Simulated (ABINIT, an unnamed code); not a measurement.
An input for the unnamed code (CaO2 (I4/mmm)):

```yaml
crystal:
  lattice:
    - [-1.6401221511, 1.6401221511, 3.35756846]
    - [1.6401221511, -1.6401221511, 3.35756846]
    - [1.6401221511, 1.6401221511, -3.35756846]
  atoms:
    - { symbol: Ca, position: [0.5, 0.5, 0.0] }
    - { symbol: O, position: [0.88795098, 0.88795098, 0.0] }
    - { symbol: O, position: [0.11204902, 0.11204902, 0.0] }
kpoints:
  mp_grid: { grid: [10, 10, 10] }
hamiltonian:
  xc: pbesol
scf:
  occupations: { method: fixed }
dielectric: {}
```

```sh
dft run input.yaml --threads 4 --pin off --max-ram 7372MiB --backend cpu --events-out ev --progress --plain --runs-dir out
```

Q: How long will it take on 4 threads of Arm Neoverse V1, shared host, and how much memory?

It took 22 s; on shared hardware allow 11 s to 45 s. Peak host memory was 0.72 GiB.

[Paths, hosts, dates, memory and timing lines, banners, echoed tables and standing remarks are left out of the program output.]

[Logs are printed without paths, hosts, clocks, repeated set-up lines and the standing remarks that a program may print on its own settings, such as how far it seeks lower states.]

[Runs of the session that timed out or met a known fault of the program may be left out.]

[Hosts, paths, dates, database ids (printed as entryN), source tags and the programs' standing remarks are cut or masked in the printed files.]

[G0W0 gaps are taken among the corrected bands and points alone; a level outside them can change the order at an edge.]

[Where the unnamed code stands beside ABINIT at settings called matched, ABINIT's density can come from a denser mesh and the files from another edition; pairs whose starting gaps differed by over 0.03 eV were left out, so agreement reads better than it is.]
